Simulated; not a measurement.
# V_B (0) in a 54-atom cell of BP (F-43m)

How does the lattice of BP (F-43m) respond to V_B at charge 0, and which states lie at the filling edge? The model is a cell of 54 host atoms with 1 B taken out.

Main program and level: unnamed code; plane-wave PAW DFT, r2SCAN; relaxation and single points of a defect supercell.

### 1. Set-up

The cell holds 53 atoms: 26 B and 27 P. Its edges and angles: a = 9.623 Å, b = 9.623 Å, c = 9.623 Å, α = 60.0°, β = 60.0°, γ = 60.0°. It derives from BP (space group F-43m). Nearest the centre at fractional (0.667, 0.333, 0.667): P22 at 1.96 Å, P24 at 1.96 Å, P40 at 1.96 Å, P28 at 1.96 Å, B52 at 3.21 Å, B41 at 3.21 Å, B35 at 3.21 Å, B29 at 3.21 Å.

The host's dielectric constants go in as inputs: 9.31 for the electrons alone, 9.42 with the ions, computed on the host (DFPT, PBEsol, on the r2SCAN cell), and a cell off the functional's own equilibrium shifts the ionic part.

The cell's shortest repeat is 9.6 Å.

Spin is on, and the cell's moment is fixed at 1 μB.

### 2. Relaxing the atoms, r2SCAN

Each atom starts 0.05 Å or so off its site in a random direction: a symmetric start keeps its symmetry, and would miss off-centre moves and Jahn–Teller distortions. Forces are taken on a 2×2×2 shifted mesh. The electron count is odd, so at least one spin is unpaired; this run locks the moment at 1 μB.

Contents of q0_M1.relax/input.yaml:

```yaml
crystal:
  lattice:
    - [0.0, 6.80455623, 6.80455623]
    - [6.80455623, 0.0, 6.80455623]
    - [6.80455623, 6.80455623, 0.0]
  atoms:
    - { symbol: B, position: [0.0, 0.0, 0.0] }
    - { symbol: P, position: [0.25, 0.25, 0.25] }
    - { symbol: B, position: [0.0, 0.0, 0.33333333] }
    - { symbol: P, position: [0.25, 0.25, 0.58333333] }
    - { symbol: B, position: [0.0, 0.0, 0.66666667] }
    - { symbol: P, position: [0.25, 0.25, 0.91666667] }
    - { symbol: B, position: [0.0, 0.33333333, 0.0] }
    - { symbol: P, position: [0.25, 0.58333333, 0.25] }
    - { symbol: B, position: [0.0, 0.33333333, 0.33333333] }
    - { symbol: P, position: [0.25, 0.58333333, 0.58333333] }
    - { symbol: B, position: [0.0, 0.33333333, 0.66666667] }
    - { symbol: P, position: [0.25, 0.58333333, 0.91666667] }
    - { symbol: B, position: [0.0, 0.66666667, 0.0] }
    - { symbol: P, position: [0.25, 0.91666667, 0.25] }
    - { symbol: B, position: [0.0, 0.66666667, 0.33333333] }
    - { symbol: P, position: [0.25, 0.91666667, 0.58333333] }
    - { symbol: B, position: [0.0, 0.66666667, 0.66666667] }
    - { symbol: P, position: [0.25, 0.91666667, 0.91666667] }
    - { symbol: B, position: [0.33333333, 0.0, 0.0] }
    - { symbol: P, position: [0.58333333, 0.25, 0.25] }
    - { symbol: B, position: [0.33333333, 0.0, 0.33333333] }
    - { symbol: P, position: [0.58333333, 0.25, 0.58333333] }
    - { symbol: B, position: [0.33333333, 0.0, 0.66666667] }
    - { symbol: P, position: [0.58333333, 0.25, 0.91666667] }
    - { symbol: B, position: [0.33333333, 0.33333333, 0.0] }
    - { symbol: P, position: [0.58333333, 0.58333333, 0.25] }
    - { symbol: B, position: [0.33333333, 0.33333333, 0.33333333] }
    - { symbol: P, position: [0.58333333, 0.58333333, 0.58333333] }
    - { symbol: B, position: [0.33333333, 0.33333333, 0.66666667] }
    - { symbol: P, position: [0.58333333, 0.58333333, 0.91666667] }
    - { symbol: B, position: [0.33333333, 0.66666667, 0.0] }
    - { symbol: P, position: [0.58333333, 0.91666667, 0.25] }
    - { symbol: B, position: [0.33333333, 0.66666667, 0.33333333] }
    - { symbol: P, position: [0.58333333, 0.91666667, 0.58333333] }
    - { symbol: B, position: [0.33333333, 0.66666667, 0.66666667] }
    - { symbol: P, position: [0.58333333, 0.91666667, 0.91666667] }
    - { symbol: B, position: [0.66666667, 0.0, 0.0] }
    - { symbol: P, position: [0.91666667, 0.25, 0.25] }
    - { symbol: B, position: [0.66666667, 0.0, 0.33333333] }
    - { symbol: P, position: [0.91666667, 0.25, 0.58333333] }
    - { symbol: B, position: [0.66666667, 0.0, 0.66666667] }
    - { symbol: P, position: [0.91666667, 0.25, 0.91666667] }
    - { symbol: B, position: [0.66666667, 0.33333333, 0.0] }
    - { symbol: P, position: [0.91666667, 0.58333333, 0.25] }
    - { symbol: B, position: [0.66666667, 0.33333333, 0.33333333] }
    - { symbol: P, position: [0.91666667, 0.58333333, 0.58333333] }
    - { symbol: P, position: [0.91666667, 0.58333333, 0.91666667] }
    - { symbol: B, position: [0.66666667, 0.66666667, 0.0] }
    - { symbol: P, position: [0.91666667, 0.91666667, 0.25] }
    - { symbol: B, position: [0.66666667, 0.66666667, 0.33333333] }
    - { symbol: P, position: [0.91666667, 0.91666667, 0.58333333] }
    - { symbol: B, position: [0.66666667, 0.66666667, 0.66666667] }
    - { symbol: P, position: [0.91666667, 0.91666667, 0.91666667] }
  host:
    repeats: [3, 3, 3]
    atoms:
      - { symbol: B, position: [0.0, 0.0, 0.0] }
      - { symbol: P, position: [0.75, 0.75, 0.75] }
basis:
  ecutwfc: 500
  xc_grid: 2
hamiltonian:
  xc: r2scan
  pseudopotentials: { kind: paw, paw: { folder: soft_1 } }
kpoints:
  mp_grid: { grid: [2, 2, 2], shift: [0.5, 0.5, 0.5] }
magnetization:
  spin_polarized: true
  initial_magnetization: 1
  spin_locking: { lock_magnetization: hard }
scf:
  occupations: { method: fixed }
  max_iter: 80
output:
  forces: true
  charged_corrections:
    epsilon: 9.31
    static_epsilon: 9.42
    defect_position: [0.666667, 0.333333, 0.666667]
relax:
  f_tol: 0.02
  max_steps: 80
  random_displacement: { amplitude: 0.05, seed: 2558 }
checkpoint:
  write: "../q0_M1.relax.run"
  compress: false
  write_wavefunctions: true
  write_every: 100000
```

Command:

```
$ dft run input.yaml --threads 4 --pin off --max-ram 7536MiB --backend cpu --events-out ev --progress --plain --runs-dir out
```

Numbers of over 12 decimals in the logs are rounded to 6 here.

What it wrote:

```text
[... repeated set-up lines and file paths are left out, and long positions are rounded to six places ...]
Warning: This run holds its total moment fixed (magnetization.spin_locking.lock_magnetization: hard) and mixes its density by anderson or broyden (scf.mixing.algorithm, typed or taken by auto). [...]
Engine: dft, aarch64-unknown-linux-gnu
Pseudopotentials: kind: paw
Pseudopotential: B, paw, valence charge 3, recommended cutoff 500 eV (meta_gga), soft_1/B.paw
Pseudopotential: P, paw, valence charge 5, recommended cutoff 500 eV (meta_gga), soft_1/P.paw
Functional definition: r2SCAN
  parameter k0 = 0.174
  parameter k1 = 0.065
  parameter a1 = 4.9479
  exchange = r2scan_x(k0 = k0, k1 = k1, a1 = a1)
  correlation = r2scan_c
Crystal: 53 atoms, lattice volume = 630.129 Å³
Basis set: ecut = 500 eV, 16049 PW (Γ), exchange–correlation on 144×144×144 points (8 copies of the dense FFT grid, shifted against one another)
Bands: 160, of which v1, the nominal top of the filled ones, is band 107 counted from 1 (106 counted from 0)
Symmetry: 1 space group operations
k-points: 4 of 8 (time reversal used)
Non-local potential: B, projectors of the file, l = 0: 2, l = 1: 2, l = 2: 1
Non-local potential: P, projectors of the file, l = 0: 2, l = 1: 2, l = 2: 1
PAW form: soft (Blöchl's): semilocal exchange-correlation on the pseudo side does not see the compensation charge
PAW frozen core: B, regenerated for the run's functional (the file was generated under x = pbe(κ = 0.804, μ = 0.219515), c = pbe(β = 0.066725))
PAW frozen core: P, regenerated for the run's functional (the file was generated under x = pbe(κ = 0.804, μ = 0.219515), c = pbe(β = 0.066725))
PAW one-centre angular grid: B, 302 points (default); XC on 223 of its mesh's 2233 points in the sphere
PAW one-centre angular grid: P, 302 points (default); XC on 160 Gauss nodes
Initial density: superposition of atomic densities (chi_scale 0.1, normalization cell)
Starting moments: Σ|m| = 1 μB on 53 of 53 sites
Initial wavefunctions: pseudopotential atomic-orbital guess
Functional: x = r2scan, c = r2scan; τ floored in thin density (d = 2e-4 eV/Å³)
SCF iter   1: F=—  HF=-24598.145139 eV  |F-HF|=—  |Δ(HF+E_count)|=         —  Δρ=4.20e-2 (↑4.16e-2 ↓4.20e-2)  dr2=4.82e1  dr2_τ=1.38e0  dr2_m=3.77e-2  M=1.000 μB ∫|m|=1.004 μB  β_m=1.20  ethr=3.10e-3  ⟨swp⟩=5.1  Hψ=4646  notcnv=0  defer=400
preconditioner: auto → Resta (q_TF=auto, 2.277 Å⁻¹)  ε∞=4.5  [insulator: Δε(μ)=0.164 eV  Ē_g=11.578 eV  n_scr=136 (ndim 8)  ℏωp=21.6 eV  f_vac=0.000  ε∞_Penn≈4.5]
spin=Collinear: Resta preconditioning applied to the charge; magnetization (m = ρ↑ − ρ↓) channel mixes plain (no charge-response kernel on spin).
SCF iter   2: F=—  HF=-24591.742235 eV  |F-HF|=—  |Δ(HF+E_count)|=    6.40e0  Δρ=2.88e-2 (↑2.87e-2 ↓2.88e-2)  dr2=2.14e1  dr2_τ=4.52e-2  dr2_m=1.34e-3  M=1.000 μB ∫|m|=1.061 μB  β_m=1.20  ethr=3.10e-3  ⟨swp⟩=2.1  Hψ=1999  notcnv=0  defer=408  κ⁻¹=1.0e0(r=1)
SCF iter   3: F=—  HF=-24588.554024 eV  |F-HF|=—  |Δ(HF+E_count)|=    3.19e0  Δρ=1.02e-2 (↑1.02e-2 ↓1.02e-2)  dr2=2.43e0  dr2_τ=9.36e-3  dr2_m=7.96e-4  M=1.000 μB ∫|m|=1.135 μB  β_m=1.20  ethr=3.10e-3  ⟨swp⟩=3.0  Hψ=1796  notcnv=0  defer=408  κ⁻¹=6.2e-2(r=2)
SCF iter   4: F=—  HF=-24588.484702 eV  |F-HF|=—  |Δ(HF+E_count)|=   6.93e-2  Δρ=5.24e-3 (↑5.22e-3 ↓5.24e-3)  dr2=7.35e-1  dr2_τ=2.17e-3  dr2_m=1.13e-4  M=1.000 μB ∫|m|=1.123 μB  β_m=1.20  ethr=1.14e-3  ⟨swp⟩=2.0  Hψ=1360  notcnv=0  defer=412  κ⁻¹=7.6e-3(r=3)
SCF iter   5: F=—  HF=-24588.461024 eV  |F-HF|=—  |Δ(HF+E_count)|=   2.37e-2  Δρ=1.04e-3 (↑1.04e-3 ↓1.04e-3)  dr2=2.66e-2  dr2_τ=5.37e-4  dr2_m=1.95e-4  M=1.000 μB ∫|m|=1.092 μB  β_m=1.20  ethr=3.45e-4  ⟨swp⟩=3.2  Hψ=2164  notcnv=0  defer=412  κ⁻¹=1.8e-4(r=4)
SCF iter   6: F=—  HF=-24588.463757 eV  |F-HF|=—  |Δ(HF+E_count)|=   2.73e-3  Δρ=6.87e-4 (↑6.87e-4 ↓6.87e-4)  dr2=8.38e-3  dr2_τ=9.02e-5  dr2_m=3.45e-5  M=1.000 μB ∫|m|=1.106 μB  β_m=1.20  ethr=1.25e-5  ⟨swp⟩=3.0  Hψ=1320  notcnv=0  defer=412  κ⁻¹=1.3e-4(r=5)
SCF iter   7: F=—  HF=-24588.467029 eV  |F-HF|=—  |Δ(HF+E_count)|=   3.27e-3  Δρ=3.33e-4 (↑3.33e-4 ↓3.32e-4)  dr2=1.42e-3  dr2_τ=3.40e-5  dr2_m=5.10e-6  M=1.000 μB ∫|m|=1.104 μB  β_m=1.20  ethr=3.94e-6  ⟨swp⟩=3.0  Hψ=2148  notcnv=0  defer=412  κ⁻¹=2.2e-5(r=6)
SCF iter   8: F=—  HF=-24588.467775 eV  |F-HF|=—  |Δ(HF+E_count)|=   7.45e-4  Δρ=1.64e-4 (↑1.62e-4 ↓1.64e-4)  dr2=3.27e-4  dr2_τ=7.57e-6  dr2_m=2.06e-6  M=1.000 μB ∫|m|=1.102 μB  β_m=1.20  ethr=6.65e-7  ⟨swp⟩=3.0  Hψ=1826  notcnv=0  defer=412  κ⁻¹=8.9e-6(r=7)
SCF iter   9: F=—  HF=-24588.468014 eV  |F-HF|=—  |Δ(HF+E_count)|=   2.39e-4  Δρ=2.36e-5 (↑2.32e-5 ↓2.36e-5)  dr2=1.45e-5  dr2_τ=4.10e-7  dr2_m=2.57e-7  M=1.000 μB ∫|m|=1.102 μB  β_m=1.20  ethr=1.54e-7  ⟨swp⟩=2.0  Hψ=1659  notcnv=0  defer=412  κ⁻¹=7.0e-7(r=8)
SCF iter  10: F=—  HF=-24588.468012 eV  |F-HF|=—  |Δ(HF+E_count)|=   1.98e-6  Δρ=1.37e-5 (↑1.37e-5 ↓1.28e-5)  dr2=3.22e-6  dr2_τ=1.28e-7  dr2_m=2.66e-8  M=1.000 μB ∫|m|=1.102 μB  β_m=1.20  ethr=4.69e-9  ⟨swp⟩=4.5  Hψ=3361  notcnv=0  κ⁻¹=1.7e-7(r=8)
SCF iter  11: F=-24588.468010 eV  HF=-24588.468011 eV  |F-HF|=8.47e-8  |Δ(HF+E_count)|=   1.34e-6  Δρ=5.84e-6 (↑5.84e-6 ↓5.35e-6)  dr2=5.22e-7  dr2_τ=2.73e-8  dr2_m=9.15e-9  M=1.000 μB ∫|m|=1.102 μB  ethr=1.51e-9  ⟨swp⟩=3.9  Hψ=2822  notcnv=0
SCF 1 converged in 11 iterations: F = -24588.468010 eV  dr2 = 5.22e-7
  greatest PAW one-centre occupation: 0.792 electrons in one spin orbital (limit 2), on the P atom at site 21 (counted from 0), in its partial waves of l = 0
relax step   1: F+E_penalty+E_count = -24588.46801047 eV  Δ(F+E_penalty+E_count) = +0.000e0 eV  max|allowed force component| = 1.577e0 eV/Å  Δτ_max = 0.0000 Å  (11 SCF iters, dr2 threshold 1.00e-5 eV, accepted)
[... the SCF cycles and remarks between the steps are left out from here to the last step ...]
relax step   2: F+E_penalty+E_count = -24589.58245667 eV  Δ(F+E_penalty+E_count) = -1.114e0 eV  max|allowed force component| = 8.807e-1 eV/Å  Δτ_max = 0.0617 Å  (8 SCF iters, dr2 threshold 1.00e-4 eV, accepted)
relax step   3: F+E_penalty+E_count = -24589.87172980 eV  Δ(F+E_penalty+E_count) = -2.893e-1 eV  max|allowed force component| = 8.750e-2 eV/Å  Δτ_max = 0.0371 Å  (7 SCF iters, dr2 threshold 4.85e-5 eV, accepted)
relax step   4: F+E_penalty+E_count = -24589.86883680 eV  Δ(F+E_penalty+E_count) = +2.893e-3 eV  max|allowed force component| = 1.326e-1 eV/Å  Δτ_max = 0.0131 Å  (8 SCF iters, dr2 threshold 4.79e-7 eV, rejected (line search))
SCF iter   1: F=—  HF=-24589.874357 eV  |F-HF|=—  |Δ(HF+E_count)|=         —  Δρ=2.59e-4 (↑2.55e-4 ↓2.59e-4)  dr2=1.63e-3  dr2_τ=1.90e-4  dr2_m=4.03e-6  M=1.000 μB ∫|m|=1.118 μB  β_m=1.20  ethr=7.46e-6  ⟨swp⟩=5.4  Hψ=2581  notcnv=0  defer=412
SCF iter   2: F=—  HF=-24589.874564 eV  |F-HF|=—  |Δ(HF+E_count)|=   2.07e-4  Δρ=1.87e-4 (↑1.86e-4 ↓1.87e-4)  dr2=7.82e-4  dr2_τ=1.39e-6  dr2_m=3.42e-7  M=1.000 μB ∫|m|=1.119 μB  β_m=1.20  ethr=7.64e-7  ⟨swp⟩=2.5  Hψ=1920  notcnv=0  defer=412  κ⁻¹=1.0e0(r=1)
SCF iter   3: F=—  HF=-24589.874411 eV  |F-HF|=—  |Δ(HF+E_count)|=   1.53e-4  Δρ=8.33e-5 (↑8.33e-5 ↓8.32e-5)  dr2=1.31e-4  dr2_τ=3.07e-7  dr2_m=7.02e-8  M=1.000 μB ∫|m|=1.120 μB  β_m=1.20  ethr=3.67e-7  ⟨swp⟩=2.9  Hψ=1622  notcnv=0  defer=410  κ⁻¹=1.7e-1(r=2)
SCF iter   4: F=—  HF=-24589.874395 eV  |F-HF|=—  |Δ(HF+E_count)|=   1.53e-5  Δρ=2.61e-5 (↑2.61e-5 ↓2.55e-5)  dr2=1.57e-5  dr2_τ=2.70e-8  dr2_m=4.81e-8  M=1.000 μB ∫|m|=1.121 μB  β_m=1.20  ethr=6.17e-8  ⟨swp⟩=2.2  Hψ=1535  notcnv=0  defer=409  κ⁻¹=8.5e-3(r=3)
SCF iter   5: F=—  HF=-24589.874204 eV  |F-HF|=—  |Δ(HF+E_count)|=   1.91e-4  Δρ=8.07e-6 (↑8.07e-6 ↓7.96e-6)  dr2=1.23e-6  dr2_τ=3.40e-9  dr2_m=1.59e-8  M=1.000 μB ∫|m|=1.121 μB  β_m=1.20  ethr=7.35e-9  ⟨swp⟩=2.2  Hψ=1640  notcnv=0  defer=405  κ⁻¹=3.8e-4(r=4)
SCF iter   6: F=—  HF=-24589.874205 eV  |F-HF|=—  |Δ(HF+E_count)|=   4.36e-7  Δρ=3.74e-6 (↑3.69e-6 ↓3.74e-6)  dr2=2.78e-7  dr2_τ=1.32e-9  dr2_m=3.14e-9  M=1.000 μB ∫|m|=1.121 μB  β_m=1.20  ethr=5.79e-10  ⟨swp⟩=2.8  Hψ=1691  notcnv=0  defer=405  κ⁻¹=1.3e-4(r=5)
SCF iter   7: F=—  HF=-24589.874205 eV  |F-HF|=—  |Δ(HF+E_count)|=   8.01e-8  Δρ=1.66e-6 (↑1.66e-6 ↓1.62e-6)  dr2=5.89e-8  dr2_τ=3.05e-10  dr2_m=9.81e-10  M=1.000 μB ∫|m|=1.121 μB  β_m=1.20  ethr=4.69e-11  ⟨swp⟩=4.9  Hψ=3443  notcnv=0  κ⁻¹=4.9e-5(r=6)
SCF iter   8: F=—  HF=-24589.874205 eV  |F-HF|=—  |Δ(HF+E_count)|=   2.44e-8  Δρ=6.49e-7 (↑6.49e-7 ↓6.05e-7)  dr2=1.02e-8  dr2_τ=7.10e-11  dr2_m=2.19e-10  M=1.000 μB ∫|m|=1.121 μB  β_m=1.20  ethr=2.76e-11  ⟨swp⟩=4.4  Hψ=3183  notcnv=0  κ⁻¹=8.4e-6(r=7)
SCF iter   9: F=-24589.874205 eV  HF=-24589.874205 eV  |F-HF|=6.48e-10  |Δ(HF+E_count)|=   4.43e-9  Δρ=2.85e-7 (↑2.85e-7 ↓2.81e-7)  dr2=1.76e-9  dr2_τ=1.42e-11  dr2_m=5.63e-11  M=1.000 μB ∫|m|=1.121 μB  ethr=4.81e-12  ⟨swp⟩=3.4  Hψ=2492  notcnv=0
SCF 5 converged in 9 iterations: F = -24589.874205 eV  dr2 = 1.76e-9
relax step   5: F+E_penalty+E_count = -24589.87420477 eV  Δ(F+E_penalty+E_count) = -2.475e-3 eV  max|allowed force component| = 6.237e-3 eV/Å  Δτ_max = 0.0061 Å  (9 SCF iters, accepted)
NSCF: frozen V_eff on 4 k-points
the band table was solved once a step of the walk had ended and its energy, with any forces and stress, was formed, with the checks that follow a solve (7916 applications of the Hamiltonian). They found nothing against the state; [...]
iter 1 solved again at ethr=1.00e-12 eV; its pass at ethr=3.10e-3 eV (dr2=1.76e-9 eV) is discarded
SCF iter   1: F=—  HF=-24589.874205 eV  |F-HF|=—  |Δ(HF+E_count)|=         —  Δρ=2.85e-7 (↑2.85e-7 ↓2.80e-7)  dr2=1.75e-9  dr2_τ=1.42e-11  dr2_m=5.66e-11  M=1.000 μB ∫|m|=1.121 μB  β_m=1.20  ethr=1.00e-12  ⟨swp⟩=2.4  Hψ=4272  notcnv=0
SCF iter   2: F=-24589.874205 eV  HF=-24589.874205 eV  |F-HF|=4.37e-10  |Δ(HF+E_count)|=  5.13e-10  Δρ=2.04e-7 (↑2.03e-7 ↓2.04e-7)  dr2=9.78e-10  dr2_τ=4.86e-12  dr2_m=4.27e-12  M=1.000 μB ∫|m|=1.121 μB  ethr=1.00e-12  ⟨swp⟩=2.4  Hψ=2123  notcnv=0
SCF 6 converged in 2 iterations: F = -24589.874205 eV  dr2 = 9.78e-10
NSCF: frozen V_eff on 4 k-points
the band table was solved once a step of the walk had ended and its energy, with any forces and stress, was formed, with the checks that follow a solve (4892 applications of the Hamiltonian). They found nothing against the state; [...]
SCF converged after 2 iterations
Stability not checked: this state was not tested for a lower state beside it, because the mixer in use, unlike msr1, does not test its closes by its own steps (another_mixer; see scf.mixing.algorithm and scf.lower_state_search)
Magnetization: 1.0000 μB (107.0000 up, 106.0000 down)
Absolute magnetization: 1.1233 μB (∫|ρ↑−ρ↓|, with the PAW one-centre terms)
Spin contamination: 0.0194 ħ² per cell (⟨S²⟩ above its minimum at these occupations)
Per-site moments (μB) at R_I (Å): [(-8.29326205388709e-6, 0.809640), (0.00516547, 0.807909), (-0.000477241, 0.809711), [... 50 left out ...]
Free energy (F): -24589.874205 eV
Harris-Foulkes:  -24589.874205 eV  (|F-HF|=4.37e-10)
Internal energy: -24589.874205 eV  (E = F + TS)
E sigma→0 (E₀):  -24589.874205 eV
Fermi energy:    9.649787 (↑ 9.649787, ↓ 9.536777) eV
--- Per-component energies (eV) ---
  E_band       = 475.980158
  E_kinetic    = 3198.907577
  E_local      = -1700.078522  (includes V_loc(G=0)·N_el)
  E_nonlocal   = 1043.551453
  E_hartree    = 485.204636
  E_xc         = -2703.681300
  E_vxc        = -2894.592970  (∫ρ·V_xc dr)
  E_paw        = -17352.393901  (= ΣΔE_a)
  E_vpaw       = -273.716498  (= ΣTr[D̂ρ^β])
  E_aug_tail   = 0.000007  (compensation charges beyond the density's cutoff)
  E_vtau       = 131.499870  (kinetic-family band-sum trace: ∫τ·v_τ [+ j·A + Jᵃ·Aᵃ] dr)
  E_ewald      = -7558.451916
  E_core_change = -2.932238  (= ΣΔE_core)
  E_smearing   = -0.000000  (= −TS)
  E_closure    = 0.000000  (closes the sum)
  Σ components = -24589.874205   (vs F -24589.874205, Δ=0.00e0)
--- Forces (eV/Å), atoms counted from 1 ---
  atom   1  B      0.00029399    -0.00057395    -0.00047039
  atom   2  P      0.00197214     0.00040215    -0.00231337
  [... 19 atoms left out ...]
  atom  22  P      0.00040421     0.00342674    -0.00091751
  [... 1 atom left out ...]
  atom  24  P      0.00354142     0.00016751    -0.00626106
  atom  25  B     -0.00308490     0.00133186     0.00271409
  [... 2 atoms left out ...]
  atom  28  P     -0.00134073     0.00327794    -0.00074948
  atom  29  B      0.00027805    -0.00090236    -0.00016540
  [... 5 atoms left out ...]
  atom  35  B      0.00089381    -0.00109349     0.00056080
  [... 4 atoms left out ...]
  atom  40  P     -0.00047317    -0.00048927     0.00239443
  atom  41  B     -0.00122825    -0.00245877    -0.00063568
  [... 3 atoms left out ...]
  atom  45  B      0.00099298    -0.00037216     0.00149265
  [... 6 atoms left out ...]
  atom  52  B      0.00108869    -0.00010170     0.00171634
  [... 1 atom left out ...]
  max |Σ_I F_I| component: 1.28e-3 eV/Å
--- Band table (eV; the first three rows and the last of 8) ---
  k-point 0 ↑: bands = ["-7.0709", "-6.0483", "-5.4183", "-5.4164", [... 152 left out ...] "15.3144", "15.3226", "15.3533", "15.6287"]
  k-point 1 ↑: bands = ["-6.7336", "-6.3814", "-6.0379", "-5.7348", [... 152 left out ...] "15.3739", "15.3996", "15.4609", "15.6239"]
  [... further k-points left out ...]
--- Relaxed structure (5 steps of the walk, 4 accepted, 0 SCFs on fresh bases) ---
  F+E_penalty+E_count = -24589.87420477 eV   max|allowed force component| = 6.237e-3 eV/Å
  atoms:
    - { symbol: B, position: [0.000211, 0.000165, -0.000152] }
    - { symbol: P, position: [0.251185, 0.249464, 0.250296] }
    [... 19 atoms left out ...]
    - { symbol: P, position: [0.581741, 0.249121, 0.582047] }
    [... 1 atom left out ...]
    - { symbol: P, position: [0.584031, 0.248548, 0.919864] }
    - { symbol: B, position: [0.334974, 0.333766, -0.002646] }
    [... 2 atoms left out ...]
    - { symbol: P, position: [0.583714, 0.587000, 0.581612] }
    - { symbol: B, position: [0.333876, 0.333106, 0.666153] }
    [... 5 atoms left out ...]
    - { symbol: B, position: [0.334821, 0.664392, 0.666847] }
    [... 4 atoms left out ...]
    - { symbol: P, position: [0.921125, 0.249639, 0.583006] }
    - { symbol: B, position: [0.666261, 0.000993, 0.666193] }
    [... 3 atoms left out ...]
    - { symbol: B, position: [0.666253, 0.333105, 0.333975] }
    [... 6 atoms left out ...]
    - { symbol: B, position: [0.666925, 0.666043, 0.666269] }
    [... 1 atom left out ...]
```

It took 5.6 min on 4 threads of Arm Neoverse V1, shared host; peak memory 3.5 GiB; 22 min of CPU time.

The steps of the relaxation:

| step | energy less that of the first step (eV) | largest force component (eV/Å) |
| --- | --- | --- |
| 1 | 0.0000 | 1.5769 |
| 2 | -1.1144 | 0.8807 |
| 3 | -1.4037 | 0.0875 |
| 4 | -1.4008 | 0.1326 |
| 5 | -1.4062 | 0.0062 |

Relaxation step 4 was tried and not accepted.

The atoms that moved most (Å, from the sites as typed, ahead of the random displacement, the mean shift of all atoms taken out):

| atom | dx | dy | dz | length |
| --- | --- | --- | --- | --- |
| P40 | -0.004 | 0.027 | 0.025 | 0.037 |
| P22 | -0.014 | -0.021 | -0.019 | 0.031 |
| P28 | 0.014 | -0.010 | 0.025 | 0.030 |
| P24 | 0.012 | 0.026 | -0.008 | 0.029 |
| B9 | 0.017 | -0.009 | -0.015 | 0.024 |
| B5 | 0.016 | -0.014 | -0.010 | 0.024 |
| B25 | -0.014 | -0.008 | 0.012 | 0.020 |
| B35 | -0.014 | 0.010 | -0.008 | 0.019 |

The largest force component ends at 0.0062 eV/Å, within the tolerance of 0.02 eV/Å. The energy fell by 1.41 eV, counted from the randomly displaced start.

The atoms nearest to the centre after the run:

| atom | distance (Å) |
| --- | --- |
| P24 | 1.989 |
| P28 | 1.993 |
| P22 | 1.994 |
| P40 | 1.999 |
| B25 | 3.187 |
| B5 | 3.187 |
| B9 | 3.188 |
| B35 | 3.190 |
| B37 | 3.197 |
| B50 | 3.199 |
| B43 | 3.200 |
| B52 | 3.201 |
| B41 | 3.202 |
| B45 | 3.205 |
| B11 | 3.206 |
| B29 | 3.206 |

(Continued in part 2 of 2.)

[Logs are printed without paths, hosts, clocks, repeated set-up lines and the standing remarks that a program may print on its own settings, such as how far it seeks lower states.]

[Hosts, paths, dates, database ids (printed as entryN), source tags and the programs' standing remarks are cut or masked in the printed files.]

[A defect's name tells the site on which it was built; relaxed atoms can leave that site.]

[For some hosts the program warned that the k-mesh of the response run may be too coarse for force constants and the static dielectric constant; such warnings are not shown here.]
